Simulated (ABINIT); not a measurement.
# CdS (Hawleyite): G0W0 with and without spin-orbit coupling

Is the spin-orbit change of the gap of CdS (Hawleyite) the same in DFT and in GW?

Main program and level: ABINIT 10.8.3; PBE and many-body steps on it, plane waves.

**Experimental background.**

- Gap 2.42 eV: optical gap from inflexion point of photoacoustic spectrum, as-grown film; photoacoustic spectroscopy; film (as-grown chemical bath deposited film, about 0.25 um thick, deposited at 80 C) (“Study of the band--gap shift in CdS films: Influence of thermal annealing in different atmospheres”, 1995, arxiv:cond-mat/9501125).

**1. Starting point**

Symmetry: F-43m, No. 216, cubic system. The conventional cell has a = 5.833 Å, b = 5.833 Å, c = 5.833 Å, α = 90.00°, β = 90.00°, γ = 90.00°. Nearest to Cd lie 4 S at 2.53 Å. Nearest to S lie 4 Cd at 2.53 Å. Farther neighbours and most contacts between anions are not listed.

The cell and positions come from the Crystallography Open Database and are kept as given unless a step says otherwise.

**2. Empty states on the mesh, 4×4×4 mesh, 51 bands**

This step: ABINIT 10.8.3; DFT, PBE, plane waves, norm-conserving pseudopotentials.

The sums over transitions need many empty states on a uniform mesh; this step solves for them.

run.abi reads:

```
acell 3*1.0 Angstrom
rprim 
  -0.000000000000 2.916500000000 2.916500000000
  2.916500000000 -0.000000000000 2.916500000000
  2.916500000000 2.916500000000 -0.000000000000
ntypat 2
znucl 48 16
natom 2
typat 1 2
xred 
  0.000000000000 0.000000000000 0.000000000000
  0.250000000000 0.250000000000 0.250000000000
pp_dirpath "pseudos"
pseudos "Cd.upf, S.upf"
ecut 47
ngkpt 4 4 4
nshiftk 1
shiftk 0 0 0
kptopt 1
chksymbreak 0
iscf -2
irdden 1
istwfk *1
nband 51
nbdbuf 4
tolwfr 1e-09
nstep 60
prtvol 0
indata_prefix "in"
outdata_prefix "out"
tmpdata_prefix "tmp"
```

Started as:

```console
> OMP_NUM_THREADS=1 mpirun -n 4 abinit run.abi > log
```

Numbers of over 12 decimals in the logs are rounded to 6 here.

The program printed:

```text
.Version 10.8.3 of ABINIT. v10.8.2 released Aug 2026.

 Symmetries : space group F-4 3 m (#216); Bravais cF (face-center cubic)
[... echo of the input left out ...]
== DATASET  1 ==================================================================
-   mpi_nproc: 4, omp_nthreads: 1 (-1 if OMP is not activated)

--- !DatasetInfo
iteration_state: {dtset: 1, }
dimensions: {natom: 2, nkpt: 8, mband: 51, nsppol: 1, nspinor: 1, nspden: 1, mpw: 5180, }
cutoff_energies: {ecut:  47.0, pawecutdg:  -1.0, }
[...]
1.13906    1.13906    1.13906    1.40704    1.45615    1.45615    1.49870    1.49870
   1.49870    1.51317    1.61064    1.61064    1.61064    1.64280    1.64280    1.64280
   1.66692    1.66693    1.66693
 prteigrs : prtvol=0 or 1, do not print more k-points.

== END DATASET(S) ==============================================================
================================================================================

 -outvars: echo values of variables after computation  --------
            nband          51
             nkpt           8
          spgroup         216
 [... the other variables as echoed above ...]

 Calculation completed.
```

Run time: 15 s. Hardware: 4 MPI ranks of Arm Neoverse V2, shared host; peak memory 0.31 GiB; 61 s of CPU time.

Numbers from this step:

* gap: 1.145 eV
* k of the valence top: 0, 0, 0
* k of the conduction bottom: 0, 0, 0
* least direct gap: 1.145 eV
* k points computed: 8
* lowest point of the top converged band, above the valence top: 38.48 eV

On this mesh the gap is 1.145 eV.

The density comes from a self-consistent run that is not shown.

**3. Screening, 4×4×4 mesh, 47 bands, screening to 98 eV**

The RPA dielectric matrix is built and inverted for each q.

This step: RPA screening on PBE, plane waves, norm-conserving pseudopotentials.

Edit run.abi of step 2 so:

```diff
@@ -20,10 +20,11 @@
 chksymbreak 0
-iscf -2
-irdden 1
 istwfk *1
-nband 51
-nbdbuf 4
-tolwfr 1e-09
-nstep 60
-prtvol 0
+occopt 1
+irdwfk 1
+optdriver 3
+nband 47
+ecuteps 3.6
+inclvkb 0
+awtr 1
+symchi 1
 indata_prefix "in"
```

The program printed:

```text
.Version 10.8.3 of ABINIT. v10.8.2 released Aug 2026.

 Symmetries : space group F-4 3 m (#216); Bravais cF (face-center cubic)
[... echo of the input left out ...]
== DATASET  1 ==================================================================
-   mpi_nproc: 4, omp_nthreads: 1 (-1 if OMP is not activated)

--- !DatasetInfo
iteration_state: {dtset: 1, }
dimensions: {natom: 2, nkpt: 8, mband: 47, nsppol: 1, nspinor: 1, nspden: 1, mpw: 5180, }
cutoff_energies: {ecut:  47.0, pawecutdg:  -1.0, }
electrons: {nelect:   2.60000000E+01, charge:   0.00000000E+00, occopt:   1.00000000E+00, tsmear:   1.00000000E-02, }

 SCREENING: Calculation of the susceptibility and dielectric matrices

 Based on a program developped by R.W. Godby, V. Olevano, G. Onida, and L. Reining.
 Incorporated in ABINIT by V. Olevano, G.-M. Rignanese, and M. Torrent.
.Using double precision arithmetic ; gwpc =  8

[... cell and pseudopotentials left out ...]
--------------------------------------------------------------------------------

 ==== K-mesh for the wavefunctions ====
 Number of points in the irreducible wedge :     8
[... list of points left out ...]
 Together with 24 symmetry operations and time-reversal symmetry
 yields    64 points in the full Brillouin Zone.

 ==== Q-mesh for the screening function ====
 Number of points in the irreducible wedge :     8
[... list of points left out ...]
 Together with 24 symmetry operations and time-reversal symmetry
 yields    64 points in the full Brillouin Zone.

 setmesh: FFT mesh size selected  =    32x   32x   32
          total number of points  =        32768

 vcoul_init : cutoff-mode = AUXILIARY_FUNCTION
 q-points for optical limit:   1
     1)      0.000010    0.000020    0.000030

- screening: taking advantage of time-reversal symmetry
- Maximum band index for partially occupied states nbvw = 13
- Remaining bands to be divided among processors   nbcw = 34
- Number of bands treated by each node ~8

 Number of electrons calculated from density =   26.0000; Expected =   26.0000
 average of density, n =  0.077653
 r_s =    1.4541
 omega_plasma =   26.8804 [eV]

 calculating chi0 at frequencies [eV] :
  1    0.000000E+00    0.000000E+00
  2    0.000000E+00    2.688042E+01

--------------------------------------------------------------------------------
  q-point number  1        q = ( 0.000000, 0.000000, 0.000000) [r.l.u.]
--------------------------------------------------------------------------------
[... chi0 elements left out ...]
 For q-point:  0.000010 0.000020 0.000030
  dielectric constant =  11.8440
  dielectric constant without local fields =  12.6675

  Average fulfillment of the sum rule on Im[epsilon] for q-point    1 :     35.10  [%]
[... wings left out ...]
  q-point number  2        q = ( 0.250000, 0.000000, 0.000000) [r.l.u.]
--------------------------------------------------------------------------------
[... chi0 elements left out ...]
  Average fulfillment of the sum rule on Im[epsilon] for q-point    2 :     49.95  [%]

 [... 6 further q-points ...]
```

It took 8.6 s on 4 MPI ranks; peak memory 0.71 GiB; 34 s of CPU time.

This step gave:

- ε∞ with local fields, on this mesh, along the program's q direction: 11.84
- the same without local fields: 12.67
- plasma frequency: 26.88 eV
- plane waves in the screening matrix: 113

Local fields lower ε∞ by 7 %. On a Γ-centred mesh this coarse the value itself is usually too large, while a short band sum pulls it down.

**4. Scalar-relativistic**

The self-energy is evaluated for the states that the input lists, and the levels follow from it, in one-shot runs by the linearised quasiparticle equation.

This step: G0W0 on PBE, plane waves, norm-conserving pseudopotentials.

Edit run.abi of step 3 so:

```diff
@@ -23,8 +23,15 @@
 irdwfk 1
-optdriver 3
+optdriver 4
 nband 47
+gwcalctyp 0
+ecutsigx 47
+symsigma 1
+nkptgw 1
+kptgw 
+  0.0000000000 0.0000000000 0.0000000000
+bdgw 
+  11 17
 ecuteps 3.6
-inclvkb 0
-awtr 1
-symchi 1
+irdscr 1
+ppmodel 1
 indata_prefix "in"
```

The program printed:

```text
.Version 10.8.3 of ABINIT. v10.8.2 released Aug 2026.

 Symmetries : space group F-4 3 m (#216); Bravais cF (face-center cubic)
[... echo of the input left out ...]
== DATASET  1 ==================================================================
-   mpi_nproc: 4, omp_nthreads: 1 (-1 if OMP is not activated)

--- !DatasetInfo
iteration_state: {dtset: 1, }
dimensions: {natom: 2, nkpt: 8, mband: 47, nsppol: 1, nspinor: 1, nspden: 1, mpw: 5180, }
cutoff_energies: {ecut:  47.0, pawecutdg:  -1.0, }
electrons: {nelect:   2.60000000E+01, charge:   0.00000000E+00, occopt:   1.00000000E+00, tsmear:   1.00000000E-02, }

 SIGMA: Calculation of the GW corrections

 Based on a program developped by R.W. Godby, V. Olevano, G. Onida, and L. Reining.
 Incorporated in ABINIT by V. Olevano, G.-M. Rignanese, and M. Torrent.
.Using double precision arithmetic ; gwpc =  8

[... cell and pseudopotentials left out ...]
--------------------------------------------------------------------------------

 ==== K-mesh for the wavefunctions ====
 Number of points in the irreducible wedge :     8
[... list of points left out ...]
 Together with 24 symmetry operations and time-reversal symmetry
 yields    64 points in the full Brillouin Zone.

 ==== Q-mesh for screening function ====
 Number of points in the irreducible wedge :     8
[... list of points left out ...]
 Together with 24 symmetry operations and time-reversal symmetry
 yields    64 points in the full Brillouin Zone.

 vcoul_init : cutoff-mode = AUXILIARY_FUNCTION
 q-points for optical limit:   1
     1)      0.000010    0.000020    0.000030
 setmesh: FFT mesh size selected  =    50x   50x   50
          total number of points  =       125000

 Number of electrons calculated from density =   26.0000; Expected =   26.0000
 average of density, n =  0.077653
 r_s =    1.4541
 omega_plasma =   26.8804 [eV]

 === KS Band Gaps ===
  >>>> For spin  1
   Minimum direct gap =   1.1447 [eV], located at k-point      :   0.0000  0.0000  0.0000
   Fundamental gap    =   1.1447 [eV], Top of valence bands at :   0.0000  0.0000  0.0000
                                       Bottom of conduction at :   0.0000  0.0000  0.0000
 SIGMA fundamental parameters:
 PLASMON POLE MODEL  1
 number of plane-waves for SigmaX                 5065
 number of plane-waves for SigmaC and W            113
 number of plane-waves for wavefunctions          5065
 number of bands                                    47
 number of independent spin polarizations            1
 number of spinorial components                      1
 number of k-points in IBZ                           8
 number of q-points in IBZ                           8
 number of symmetry operations                      24
 number of k-points in BZ                           64
 number of q-points in BZ                           64
 number of frequencies for dSigma/dE                 9
 frequency step for dSigma/dE [eV]                0.25
 number of omega for Sigma on real axis              0
 max omega for Sigma on real axis  [eV]           0.00
 zcut for avoiding poles [eV]                     0.10

 EPSILON^-1 parameters (SCR file):
 dimension of the eps^-1 matrix on file            113
 dimension of the eps^-1 matrix used               113
 number of plane-waves for wavefunctions          5065
 number of bands                                    47
 number of q-points in IBZ                           8
 number of frequencies                               2
 number of real frequencies                          1
 number of imag frequencies                          1

 matrix elements of self-energy operator (all in [eV])

 Perturbative Calculation

--- !SelfEnergy_ee
iteration_state: {dtset: 1, }
kpoint     : [   0.000,    0.000,    0.000, ]
spin       : 1
KS_gap     :    1.145
QP_gap     :    2.040
Delta_QP_KS:    0.896
data: !SigmaeeData |
     Band     E0 <VxcDFT>   SigX SigC(E0)      Z dSigC/dE  Sig(E)    E-E0       E
       11   4.366 -15.389 -18.420   2.597   0.786  -0.272 -15.730  -0.341   4.025
       12   4.366 -15.389 -18.420   2.597   0.786  -0.272 -15.730  -0.341   4.025
       13   4.366 -15.389 -18.420   2.597   0.786  -0.272 -15.730  -0.341   4.025
       14   5.511 -10.636  -6.668  -3.289   0.817  -0.224 -10.082   0.555   6.066
       15  10.897 -10.642  -5.801  -3.824   0.815  -0.227  -9.814   0.829  11.726
       16  10.897 -10.642  -5.801  -3.824   0.815  -0.227  -9.814   0.829  11.726
       17  10.897 -10.642  -5.801  -3.824   0.815  -0.227  -9.814   0.829  11.726

== END DATASET(S) ==============================================================
================================================================================

 -outvars: echo values of variables after computation  --------
           etotal      0.0000000000E+00
            nband          47
             nkpt           8
          spgroup         216
 [... the other variables as echoed above ...]

 Calculation completed.
```

Run time: 3 s. Hardware: 4 MPI ranks; peak memory 0.23 GiB; 12 s of CPU time.

Numbers from this step:

| Property | Result |
| --- | --- |
| G0W0 gap on the points computed | 2.041 eV |
| starting gap on the mesh | 1.145 eV |
| k of the valence top | 0, 0, 0 |
| k of the conduction bottom | 0, 0, 0 |
| Z at the valence top | 0.786 |
| Z at the conduction bottom | 0.817 |
| least direct G0W0 gap on the computed points | 2.041 eV |

The gap on the mesh goes from 1.14 eV to 2.04 eV, a correction of +0.90 eV.

**5. Empty states on the mesh, 4×4×4 mesh, 102 bands**

This step: DFT, PBE with spin-orbit coupling, plane waves, norm-conserving pseudopotentials.

Edit run.abi of step 4 so:

```diff
@@ -15,2 +15,3 @@
 ecut 47
+nspinor 2
 ngkpt 4 4 4
@@ -20,18 +21,10 @@
 chksymbreak 0
+iscf -2
+irdden 1
 istwfk *1
-occopt 1
-irdwfk 1
-optdriver 4
-nband 47
-gwcalctyp 0
-ecutsigx 47
-symsigma 1
-nkptgw 1
-kptgw 
-  0.0000000000 0.0000000000 0.0000000000
-bdgw 
-  11 17
-ecuteps 3.6
-irdscr 1
-ppmodel 1
+nband 102
+nbdbuf 8
+tolwfr 1e-09
+nstep 60
+prtvol 0
 indata_prefix "in"
```

The program printed:

```text
.Version 10.8.3 of ABINIT. v10.8.2 released Aug 2026.

 Symmetries : space group F-4 3 m (#216); Bravais cF (face-center cubic)
[... echo of the input left out ...]
== DATASET  1 ==================================================================
-   mpi_nproc: 4, omp_nthreads: 1 (-1 if OMP is not activated)

--- !DatasetInfo
iteration_state: {dtset: 1, }
dimensions: {natom: 2, nkpt: 8, mband: 102, nsppol: 1, nspinor: 2, nspden: 1, mpw: 5180, }
cutoff_energies: {ecut:  47.0, pawecutdg:  -1.0, }
[...]
1.49948    1.49948    1.51300    1.51300    1.61033    1.61033    1.61033    1.61033
   1.61164    1.61164    1.64274    1.64274    1.64274    1.64274    1.64274    1.64274
   1.66574    1.66576    1.66731    1.66731    1.66731    1.66735
 prteigrs : prtvol=0 or 1, do not print more k-points.

== END DATASET(S) ==============================================================
================================================================================

 -outvars: echo values of variables after computation  --------
            nband         102
             nkpt           8
          spgroup         216
 [... the other variables as echoed above ...]

 Calculation completed.
```

Run time: 83 s. Hardware: 4 MPI ranks; peak memory 0.46 GiB.

This step gave:

```yaml
gap: 1.129 eV
k_of_the_valence_top: 0, 0, 0
k_of_the_conduction_bottom: 0, 0, 0
least_direct_gap: 1.129 eV
k_points_computed: 8
lowest_point_of_the_top_converged_band_above_the_valence_top: 38.46 eV
```

On this mesh the gap is 1.129 eV.

The density comes from a self-consistent run that is not shown, made with spin-orbit coupling and fully relativistic files.

**6. Screening, 4×4×4 mesh, 94 bands, screening to 98 eV**

This step: RPA screening on PBE with spin-orbit coupling, plane waves, norm-conserving pseudopotentials.

Edit run.abi of step 5 so:

```diff
@@ -21,10 +21,11 @@
 chksymbreak 0
-iscf -2
-irdden 1
 istwfk *1
-nband 102
-nbdbuf 8
-tolwfr 1e-09
-nstep 60
-prtvol 0
+occopt 1
+irdwfk 1
+optdriver 3
+nband 94
+ecuteps 3.6
+inclvkb 0
+awtr 1
+symchi 1
 indata_prefix "in"
```

The program printed:

```text
.Version 10.8.3 of ABINIT. v10.8.2 released Aug 2026.

 Symmetries : space group F-4 3 m (#216); Bravais cF (face-center cubic)
[... echo of the input left out ...]
== DATASET  1 ==================================================================
-   mpi_nproc: 4, omp_nthreads: 1 (-1 if OMP is not activated)

--- !DatasetInfo
iteration_state: {dtset: 1, }
dimensions: {natom: 2, nkpt: 8, mband: 94, nsppol: 1, nspinor: 2, nspden: 1, mpw: 5180, }
cutoff_energies: {ecut:  47.0, pawecutdg:  -1.0, }
electrons: {nelect:   2.60000000E+01, charge:   0.00000000E+00, occopt:   1.00000000E+00, tsmear:   1.00000000E-02, }

 SCREENING: Calculation of the susceptibility and dielectric matrices

 Based on a program developped by R.W. Godby, V. Olevano, G. Onida, and L. Reining.
 Incorporated in ABINIT by V. Olevano, G.-M. Rignanese, and M. Torrent.
.Using double precision arithmetic ; gwpc =  8

[... cell and pseudopotentials left out ...]
--------------------------------------------------------------------------------

 ==== K-mesh for the wavefunctions ====
 Number of points in the irreducible wedge :     8
[... list of points left out ...]
 Together with 24 symmetry operations and time-reversal symmetry
 yields    64 points in the full Brillouin Zone.

 ==== Q-mesh for the screening function ====
 Number of points in the irreducible wedge :     8
[... list of points left out ...]
 Together with 24 symmetry operations and time-reversal symmetry
 yields    64 points in the full Brillouin Zone.

 setmesh: FFT mesh size selected  =    32x   32x   32
          total number of points  =        32768

 vcoul_init : cutoff-mode = AUXILIARY_FUNCTION
 q-points for optical limit:   1
     1)      0.000010    0.000020    0.000030

- screening: taking advantage of time-reversal symmetry
- Maximum band index for partially occupied states nbvw = 26
- Remaining bands to be divided among processors   nbcw = 68
- Number of bands treated by each node ~17

 Number of electrons calculated from density =   26.0000; Expected =   26.0000
 average of density, n =  0.077653
 r_s =    1.4541
 omega_plasma =   26.8804 [eV]

 calculating chi0 at frequencies [eV] :
  1    0.000000E+00    0.000000E+00
  2    0.000000E+00    2.688042E+01

--------------------------------------------------------------------------------
  q-point number  1        q = ( 0.000000, 0.000000, 0.000000) [r.l.u.]
--------------------------------------------------------------------------------
[... chi0 elements left out ...]
 For q-point:  0.000010 0.000020 0.000030
  dielectric constant =  11.8652
  dielectric constant without local fields =  12.6886

  Average fulfillment of the sum rule on Im[epsilon] for q-point    1 :     35.13  [%]
[... wings left out ...]
  q-point number  2        q = ( 0.250000, 0.000000, 0.000000) [r.l.u.]
--------------------------------------------------------------------------------
[... chi0 elements left out ...]
  Average fulfillment of the sum rule on Im[epsilon] for q-point    2 :     50.22  [%]

 [... 6 further q-points ...]
```

Wall time 77 s (4 MPI ranks); peak memory 1.9 GiB; 5.1 min of CPU time.

This step gave:

```
ε∞ with local fields, on this mesh, along the program's q direction : 11.87
the same without local fields                                       : 12.69
plasma frequency                                                    : 26.88 eV
plane waves in the screening matrix                                 : 113
```

[end of part 1 of 2]

[Paths, hosts, dates, memory and timing lines, banners, echoed tables and standing remarks are left out of the program output.]

[Logs are printed without paths, hosts, clocks, repeated set-up lines and the standing remarks that a program may print on its own settings, such as how far it seeks lower states.]

[Runs of the session that timed out or met a known fault of the program may be left out.]

[Hosts, paths, dates, database ids (printed as entryN), source tags and the programs' standing remarks are cut or masked in the printed files.]

[G0W0 gaps are taken among the corrected bands and points alone; a level outside them can change the order at an edge.]

[Where the unnamed code stands beside ABINIT at settings called matched, ABINIT's density can come from a denser mesh and the files from another edition; pairs whose starting gaps differed by over 0.03 eV were left out, so agreement reads better than it is.]
